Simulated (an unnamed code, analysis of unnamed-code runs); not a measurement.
# The vacancy V_H in MgH2 (P4_2/mnm) at charge 0, part 2 of 2

How does the lattice of MgH2 (P4_2/mnm) respond to V_H at charge 0, and which states lie at the filling edge? The model is a cell of 72 host atoms with 1 H taken out.

unnamed code; plane-wave PAW DFT, r2SCAN; relaxation and single points of a defect supercell.

So far: Starting point; Geometry, r2SCAN.

### Step 3. Single point

Level of this step: plane-wave PAW DFT, r2SCAN; single point of a neutral defect supercell on the structure relaxed with r2SCAN (unnamed code).

This run also reports how far each state near the gap is spread, and the spin density at the nuclei.

The input, q0_M1.point/input.yaml:

```yaml
crystal:
  checkpoint: "../q0_M1.relax_smeared.run"
  host: checkpoint
basis:
  ecutwfc: 500
  xc_grid: 2
hamiltonian:
  xc: r2scan
kpoints:
  mp_grid: { grid: [1, 1, 1] }
magnetization:
  spin_polarized: true
  initial_magnetization: 1
  spin_locking: { lock_magnetization: hard }
scf:
  occupations: { method: fermi_dirac, width: 0.01 }
  max_iter: 80
output:
  forces: true
  eigenvalues: true
  charged_corrections:
    epsilon: [4.16, 4.16, 4.21]
    static_epsilon: [11.89, 11.89, 8.5]
    defect_position: [0.402304, 0.597696, 0.5]
  eigenstates: { localisation: true }
  populations: true
  efg: {}
  band_densities: [{ bands: [v1, v1] }, { bands: [c1, c1] }]
  write_density: true
  write_potential: true
  volumetric_format: npy
checkpoint:
  read: "../q0_M1.relax_smeared.run"
  write: "../q0_M1.point.run"
  compress: false
  write_wavefunctions: false
  write_every: 100000
```

Command:

```console
$ dft run input.yaml --threads 4 --pin off --max-ram 7536MiB --backend cpu --events-out ev --progress --plain --runs-dir out
```

Numbers of over 12 decimals in the logs are rounded to 6 here.

The log of the run:

```text
[...]
crystal.checkpoint: the structure is that of <dir>, a `relax` run, at its step 5: its result, under r2scan at a charge of 0 e; 71 atoms read, 0 with a starting moment; crystal.structure_sha256 for this input is
[...]
Crystal: 71 atoms, lattice volume = 723.315 Å³
Basis set: ecut = 500 eV, 18333 PW (Γ), exchange–correlation on 144×144×144 points (8 copies of the dense FFT grid, shifted against one another)
Bands: 215, of which v1, the nominal top of the filled ones, is band 144 counted from 1 (143 counted from 0)
Symmetry: 1 space group operations
[...]
k-points: 1
[...]
Stability of the state it starts from, as read at its close in the collinear treatment: not read, because the mixer in use, unlike msr1, does not test its closes by its own steps (another_mixer); its run was given moments
Starting moments: Σ|m| = 1 μB on 71 of 71 sites; this step starts from the density that it was given
[...]
SCF iter   1: F=—  HF=-46999.837208 eV  |F-HF|=—  |Δ(HF+E_count)|=         —  Δρ=1.29e-6 (↑1.29e-6 ↓1.27e-6)  dr2=3.35e-8  dr2_τ=2.22e-10  dr2_m=1.26e-11  M=1.000 μB ∫|m|=1.090 μB  β_m=1.20  ethr=3.70e-11  ⟨swp⟩=3.5  Hψ=1045  notcnv=0
[...]
SCF iter   2: F=-46999.837208 eV  HF=-46999.837208 eV  |F-HF|=1.90e-8  |Δ(HF+E_count)|=   1.43e-8  Δρ=9.59e-7 (↑9.53e-7 ↓9.59e-7)  dr2=1.90e-8  dr2_τ=1.24e-10  dr2_m=1.51e-12  M=1.000 μB ∫|m|=1.090 μB  ethr=1.17e-11  ⟨swp⟩=6.0  Hψ=1607  notcnv=0
SCF 1 converged in 2 iterations: F = -46999.837208 eV  dr2 = 1.90e-8
[...]
this state was not tested for a lower state beside it, because the mixer in use, unlike msr1, does not test its closes by its own steps (another_mixer; see scf.mixing.algorithm and scf.lower_state_search)
SCF converged after 2 iterations
Magnetization: 1.0000 μB (144.0000 up, 143.0000 down)
Absolute magnetization: 1.0893 μB (∫|ρ↑−ρ↓|, with the PAW one-centre terms)
[...]
Per-site moments (μB) at R_I (Å): [(0.000875706, 0.797471), (0.000340657, 0.796475), (0.00184306, 0.799382), [... 68 left out ...]
Free energy (F): -46999.837208 eV
[...]
Internal energy: -46999.837208 eV  (E = F + TS)
E sigma→0 (E₀):  -46999.837208 eV
Fermi energy:    4.889173 (↑ 5.470929, ↓ 3.463225) eV
[...]
--- Forces (eV/Å), atoms counted from 1 ---
  atom   1  Mg    -0.00021613    -0.00027169     0.00005555
  atom   2  Mg     0.00098524    -0.00079874    -0.00029504
  [... 22 atoms left out ...]
  atom  25  Mg     0.00085370    -0.00142552    -0.00002839
  [... 1 atom left out ...]
  atom  27  H      0.00045389     0.00014179    -0.00080648
  atom  28  H      0.00014635    -0.00040118    -0.00026752
  [... 3 atoms left out ...]
  atom  32  H      0.00033637     0.00041965     0.00087446
  [... 1 atom left out ...]
  atom  34  H     -0.00009376    -0.00043867     0.00051547
  [... 12 atoms left out ...]
  atom  47  H     -0.00156933     0.00052530    -0.00000450
  [... 13 atoms left out ...]
  atom  61  Mg    -0.00028123     0.00049845    -0.00110500
  [... 2 atoms left out ...]
  atom  64  H      0.00009517     0.00005136    -0.00008345
  [... 2 atoms left out ...]
  atom  67  Mg    -0.00097199     0.00113997     0.00107987
  [... 2 atoms left out ...]
  atom  70  H      0.00047049     0.00039614    -0.00044706
  [... 1 atom left out ...]
  max |Σ_I F_I| component: 1.22e-2 eV/Å
--- PAW observables at the nuclei: V_zz in 10²¹ V/m², potentials from the cell's mean, atoms counted from 1 ---
  [... 48 lines on atoms farther from the defect left out ...]
  atom  25  Mg V_zz =    -0.916015   η = 0.3844   by run symmetry: allowed
            electrostatic potential = -1097.987856 V   contact ρ = 7782.647182 e/Å³   contact ρ_s (e/Å³): all electrons +0.702732, valence +0.692613
  [... 2 lines on atoms farther from the defect left out ...]
  atom  27  H  V_zz =    -0.545645   η = 0.5952   by run symmetry: allowed
[...]
atom  28  H  V_zz =    -0.545721   η = 0.5958   by run symmetry: allowed
[...]
atom  32  H  V_zz =    -0.545575   η = 0.5954   by run symmetry: allowed
[...]
atom  34  H  V_zz =    -0.545773   η = 0.5951   by run symmetry: allowed
[...]
atom  47  H  V_zz =    -0.515974   η = 0.3872   by run symmetry: allowed
[...]
atom  61  Mg V_zz =    +0.855356   η = 0.4473   by run symmetry: allowed
[...]
atom  64  H  V_zz =    -0.537578   η = 0.5848   by run symmetry: allowed
[...]
atom  67  Mg V_zz =    +0.855656   η = 0.4463   by run symmetry: allowed
[...]
atom  70  H  V_zz =    -0.537598   η = 0.5852   by run symmetry: allowed
[...]
--- Band table (eV) ---
[...]
--- Löwdin populations: 71 sites ---
  site symbol       q [e]    m [muB]
     0     Mg      8.5175     0.0030
     1     Mg      8.5158     0.0003
  [... 22 atoms left out ...]
    24     Mg      8.6441     0.1485
  [... 1 atom left out ...]
    26      H      1.7064     0.0121
    27      H      1.7064     0.0121
  [... 3 atoms left out ...]
    31      H      1.7064     0.0121
  [... 1 atom left out ...]
    33      H      1.7064     0.0121
  [... 12 atoms left out ...]
    46      H      1.7038     0.0381
  [... 13 atoms left out ...]
    60     Mg      8.6491     0.1454
  [... 2 atoms left out ...]
    63      H      1.7061     0.0123
  [... 2 atoms left out ...]
    66     Mg      8.6490     0.1453
  [... 2 atoms left out ...]
    69      H      1.7061     0.0123
  [... 1 atom left out ...]
  spilling = 0.006440 (of n_electrons = 287.000000)
--- Band densities, each state counted as filled ---
  window                                       electrons  max residual (eV)  cut levels
  bands: [v1, v1]                    1.000000 + 1.000000             1.1e-4           0
  bands: [c1, c1]                    1.000000 + 1.000000             3.0e-5           0
```

Elapsed: 24 s, on 4 threads of Arm Neoverse V2, shared host; peak memory 1.5 GiB.

States next to the filling edge at the first k-point, on the run's own zero (eigenstates.tsv). The participation number counts the atoms that a state is spread over, of 71; bands count from 0.

| spin | band | energy (eV) | occupation | participation | largest share on | share |
| --- | --- | --- | --- | --- | --- | --- |
| down | 137 | 1.205 | 1.00 | 17.3 | H65 | 0.12 |
| down | 138 | 1.208 | 1.00 | 17.1 | H59 | 0.11 |
| down | 139 | 1.208 | 1.00 | 16.9 | H68 | 0.09 |
| down | 140 | 1.209 | 1.00 | 16.4 | H10 | 0.15 |
| down | 141 | 1.209 | 1.00 | 17.0 | H47 | 0.15 |
| down | 142 | 1.227 | 1.00 | 46.0 | H45 | 0.06 |
| down | 143 | 5.693 | 0.00 | 15.3 | Mg25 | 0.13 |
| down | 144 | 6.877 | 0.00 | 58.6 | H47 | 0.02 |
| down | 145 | 7.414 | 0.00 | 59.8 | Mg2 | 0.03 |
| down | 146 | 7.517 | 0.00 | 48.7 | Mg19 | 0.03 |
| down | 147 | 7.533 | 0.00 | 62.2 | Mg2 | 0.03 |
| up | 138 | 1.185 | 1.00 | 16.9 | H68 | 0.08 |
| up | 139 | 1.191 | 1.00 | 14.1 | H38 | 0.13 |
| up | 140 | 1.192 | 1.00 | 18.7 | H10 | 0.10 |
| up | 141 | 1.200 | 1.00 | 16.8 | H18 | 0.08 |
| up | 142 | 1.213 | 1.00 | 38.5 | H45 | 0.06 |
| up | 143 | 4.085 | 1.00 | 10.6 | Mg25 | 0.17 |
| up | 144 | 6.856 | 0.00 | 58.9 | H9 | 0.02 |
| up | 145 | 7.391 | 0.00 | 65.6 | Mg55 | 0.02 |
| up | 146 | 7.492 | 0.00 | 44.3 | Mg67 | 0.06 |
| up | 147 | 7.507 | 0.00 | 55.3 | Mg42 | 0.04 |
| up | 148 | 7.513 | 0.00 | 49.0 | Mg30 | 0.03 |

Under r2SCAN at the zone centre alone, the highest filled state is spin up, spread over 11 of 71 atoms, and the lowest empty one, 1.61 eV above it, is spin down, spread over 15 of 71 atoms.

Valence electrons by atom (Löwdin), nearest atoms first, with the excess over far atoms of the same element, which can also hold differences between inequivalent host sites (the log counts sites from 0):

| atom | distance from the centre (Å) | electrons | excess |
| --- | --- | --- | --- |
| Mg25 | 1.94 | 8.644 | 0.127 |
| Mg67 | 1.95 | 8.649 | 0.132 |
| Mg61 | 1.95 | 8.649 | 0.132 |
| H47 | 2.45 | 1.704 | -0.006 |
| H32 | 2.73 | 1.706 | -0.003 |
| H70 | 2.74 | 1.706 | -0.004 |
| H34 | 2.74 | 1.706 | -0.003 |
| H27 | 2.74 | 1.706 | -0.003 |

The atoms' spheres hold 0.21 of the 1 μB, none over 0.03 μB.

Isotropic hyperfine couplings from the contact spin densities (Fermi contact term with core polarisation, no dipolar part), the largest:

| atom | isotope | distance from the centre (Å) | contact spin density (e/Å³) | A (MHz) |
| --- | --- | --- | --- | --- |
| H47 | 1H | 2.45 | 0.0597 | 39.5 |
| Mg61 | 25Mg | 1.95 | 0.835 | -33.9 |
| Mg67 | 25Mg | 1.95 | 0.834 | -33.8 |
| Mg25 | 25Mg | 1.94 | 0.703 | -28.5 |
| H27 | 1H | 2.74 | 0.0317 | 21.0 |
| H28 | 1H | 2.74 | 0.0317 | 21.0 |
| H34 | 1H | 2.74 | 0.0317 | 21.0 |
| H32 | 1H | 2.73 | 0.0316 | 21.0 |
| H9 | 1H | 2.74 | 0.0303 | 20.1 |
| H15 | 1H | 2.74 | 0.0303 | 20.1 |

Spin density in the ab plane at fractional z = 0.500, through the centre, with atoms of Mg and H within 0.45 Å of it.

Values in e/Å³, 13 rows by 16 columns, each cell a mean:
```
 0.000  0.000  0.000  0.000  0.000  0.000  0.000  0.000  0.000  0.002  0.002  0.000  0.000  0.000  0.000  0.000
 0.000  0.000  0.000  0.000  0.000  0.000  0.000  0.000  0.000  0.002  0.002  0.001  0.000  0.000  0.000  0.000
 0.000  0.000  0.000  0.003  0.004  0.004  0.008  0.005  0.002  0.000  0.000  0.000  0.000  0.000  0.000  0.000
 0.000  0.000  0.000  0.004  0.005  0.031  0.040  0.028  0.013  0.003  0.000  0.000  0.000  0.000  0.001  0.000
 0.000  0.000  0.000  0.007  0.031  0.069  0.081  0.064  0.034  0.009  0.000 -0.001  0.000  0.001  0.004  0.002
 0.000  0.000  0.000  0.007  0.029  0.061  0.087  0.081  0.043  0.009 -0.001  0.000  0.000  0.001  0.006  0.003
 0.000  0.000  0.000  0.002  0.012  0.031  0.049  0.045  0.018 -0.001  0.000  0.001  0.000  0.000  0.000  0.000
 0.001  0.004  0.001  0.000  0.002  0.006  0.010  0.006 -0.001  0.015  0.019  0.007  0.002  0.000  0.000  0.000
 0.001  0.002  0.001  0.000  0.000 -0.001 -0.001 -0.001  0.001  0.014  0.017  0.007  0.001  0.000  0.000  0.000
 0.000  0.000  0.000  0.000  0.000  0.000  0.000  0.000  0.001  0.003  0.004  0.001  0.001  0.000  0.000  0.000
 0.000  0.000  0.000  0.000  0.000  0.000  0.001  0.000  0.000  0.000  0.000  0.000  0.001  0.001  0.001  0.000
 0.000  0.000  0.000  0.000  0.000  0.002  0.007  0.003  0.000  0.000  0.000  0.000  0.000  0.002  0.005  0.001
 0.000  0.000  0.000  0.000  0.000  0.001  0.002  0.001  0.000  0.000  0.000  0.000  0.000  0.000  0.001  0.000
```
Columns run along a (9.0 Å), rows up along b (9.0 Å). Atoms in or near the plane, at fractional coordinates: Mg at (0.25, 0.25), H at (0.40, 0.10), H at (0.10, 0.40), Mg at (0.25, 0.75), H at (0.10, 0.90), Mg at (0.75, 0.25), H at (0.90, 0.10), H at (0.60, 0.40), Mg at (0.75, 0.75), H at (0.90, 0.60), H at (0.60, 0.90).

Valence density in the ab plane at fractional z = 0.500, through the centre, with atoms of Mg and H within 0.45 Å of it. It is the smooth field of the valence electrons, not physical close to the nuclei.

Values in e/Å³, 13 rows by 16 columns, each cell a mean:
```
 0  1  0  0  0  0  0  0  0  1  0  0  0  0  0  0
 0  1  1  0  0  0  0  0  0  1  1  0  0  0  0  0
 0  0  0  4  7  0  0  0  0  0  0  5  7  0  0  0
 0  0  0  6 11  1  0  0  0  0  0  7 11  1  0  0
 0  0  0  0  0  0  0  0  0  0  0  0  0  0  1  0
 0  0  0  0  0  0  0  0  0  0  0  0  0  0  1  0
 0  0  0  0  0  0  0  0  0  0  0  0  0  0  0  0
 0  1  1  0  0  0  0  0  0  1  1  0  0  0  0  0
 0  0  0  1  1  0  0  0  0  0  0  1  1  0  0  0
 0  0  0  9 15  1  0  0  0  0  0  9 15  1  0  0
 0  0  0  1  3  0  0  0  0  0  0  2  3  0  0  0
 0  0  0  0  0  0  1  1  0  0  0  0  0  0  1  1
 0  0  0  0  0  0  0  0  0  0  0  0  0  0  0  0
```
Columns run along a (9.0 Å), rows up along b (9.0 Å). Atoms in or near the plane, at fractional coordinates: Mg at (0.25, 0.25), H at (0.40, 0.10), H at (0.10, 0.40), Mg at (0.25, 0.75), H at (0.10, 0.90), Mg at (0.75, 0.25), H at (0.90, 0.10), H at (0.60, 0.40), Mg at (0.75, 0.75), H at (0.90, 0.60), H at (0.60, 0.90).

Electrostatic potential energy in the ab plane at fractional z = 0.500, through the centre, with atoms of Mg and H within 0.45 Å of it. With pseudopotentials it is smooth inside the atoms' cores, unlike the true potential.

Ten even steps from '_' (-51 eV) to '@' (8 eV), each cell a mean:
```
@@@@@@@@@@@@@@@@@@@@@@@@@@@@@@@@@@@@@@@@@@@@@@@@@@
@@%%==**@@@@@@@@@@@@@@@@@@@@**==%%@@@@@@@@@@@@@@@@
@@%%--**@@@@@@@@@@@@@@@@@@@@**==%%@@@@@@@@@@@@@@@@
@@@@%%%%%%######%%@@@@@@@@@@@@%%%%%%####%%@@@@@@@@
@@@@@@@@##--..--##%%@@@@@@@@@@@@%%++::::++%%@@@@@@
@@@@@@%%**______++%%@@@@@@@@@@@@##--____--##@@@@@@
@@@@@@%%**..__..**%%@@@@@@@@@@@@##==____==%%@@@@@@
@@@@@@@@%%**++**%%@@@@@@@@@@@@@@%%##++++##%%@@@@@@
@@@@@@@@@@%%%%%%@@@@@@@@@@@@@@@@@@%%%%%%@@%%**##@@
@@@@@@@@@@@@@@@@@@@@@@@@@@@@@@@@@@@@@@@@@@%%::==@@
@@@@@@@@@@@@@@@@@@@@@@@@@@@@@@@@@@@@@@@@@@@@##%%@@
@@@@@@@@@@@@@@@@@@@@@@@@@@@@@@@@@@@@@@@@@@@@@@@@@@
@@@@@@@@@@@@@@@@@@@@@@@@@@@@@@@@@@@@@@@@@@@@@@@@@@
@@%%==##@@@@@@@@@@@@@@@@@@@@**==%%@@@@@@@@@@@@@@@@
@@##--**@@@@@@@@@@@@@@@@@@@@++--%%@@@@@@@@@@@@@@@@
@@@@%%%%%%######%%@@@@@@@@@@@@%%%%%%####%%@@@@@@@@
@@@@@@@@##--..--##%%@@@@@@@@@@@@%%++::..++%%@@@@@@
@@@@@@%%**______++%%@@@@@@@@@@@@##--____::##@@@@@@
@@@@@@%%**..__..**%%@@@@@@@@@@@@%%==____==%%@@@@@@
@@@@@@@@%%**++**%%@@@@@@@@@@@@@@%%##++++##%%@@@@@@
@@@@@@@@@@%%%%%%@@##**%%@@@@@@@@@@%%%%%%%%%%**##@@
@@@@@@@@@@@@@@@@@@++::##@@@@@@@@@@@@@@@@@@%%--==@@
@@@@@@@@@@@@@@@@@@%%##@@@@@@@@@@@@@@@@@@@@@@##%%@@
@@@@@@@@@@@@@@@@@@@@@@@@@@@@@@@@@@@@@@@@@@@@@@@@@@
```
Columns run along a (9.0 Å; values clipped at the 3rd and 97th percentile), rows up along b (9.0 Å). Atoms in or near the plane, at fractional coordinates: Mg at (0.25, 0.25), H at (0.40, 0.10), H at (0.10, 0.40), Mg at (0.25, 0.75), H at (0.10, 0.90), Mg at (0.75, 0.25), H at (0.90, 0.10), H at (0.60, 0.40), Mg at (0.75, 0.75), H at (0.90, 0.60), H at (0.60, 0.90).

From the caveats of place-levels on the r2SCAN run of this state at the zone centre alone, each cut to its opening words:

- charge 0 (1 μB): its only k-point is the zone centre, where a defect's energies can be off by tenths of an eV or more
- charge 0 (1 μB): flagged: stability check not made

### Step 4. Summary of results

```
charge                                                                 : 0
total moment                                                           : 1.00 μB, locked in the input
energy gained in the first finished relaxation of this state as set up : 0.40 eV, from the randomly displaced start
largest displacement from the ideal sites                              : 0.02 Å
atoms nearest to the centre                                            : Mg 1.94, Mg 1.95, Mg 1.95, H 2.45, H 2.73, H 2.74, H 2.74, H 2.74, H 2.74, H 2.74, H 2.74, H 2.74 Å
highest filled state at the first k-point                              : spin up, spread over 11 of 71 atoms
lowest empty state at the first k-point                                : 1.61 eV above it, spin down, spread over 15 of 71 atoms
largest contact hyperfine coupling                                     : 40 MHz (1H, H47)
```

**Reading.** At charge 0 the cell relaxes by 0.40 eV from its start (a figure that depends in part on that start) in its first finished relaxation; after the last one (r2SCAN) atoms stand up to 0.02 Å from the ideal sites; at the first k-point the highest filled state is spread over 11 of 71 atoms and the lowest empty one lies 1.61 eV above it. place-levels (r2SCAN) holds charge 0 at 1 μB, and puts (+1/0) at 2.88 eV above the valence top, with a gap of 4.37 eV. The energy fell by 0.399 eV from the randomly displaced start; against the sites as typed, H47 ends farthest off, by 0.02 Å, once the mean shift is taken out. Keep in mind: sampling at the zone centre alone can move energies of charged and open-shell states by tenths of an eV or more in cells of this size; the images are only 9.0 Å apart; r2SCAN makes the gap too small and tends to spread out bound carriers.

[Logs are printed without paths, hosts, clocks, repeated set-up lines and the standing remarks that a program may print on its own settings, such as how far it seeks lower states.]

[Hosts, paths, dates, database ids (printed as entryN), source tags and the programs' standing remarks are cut or masked in the printed files.]

[A defect's name tells the site on which it was built; relaxed atoms can leave that site.]

[For some hosts the program warned that the k-mesh of the response run may be too coarse for force constants and the static dielectric constant; such warnings are not shown here.]
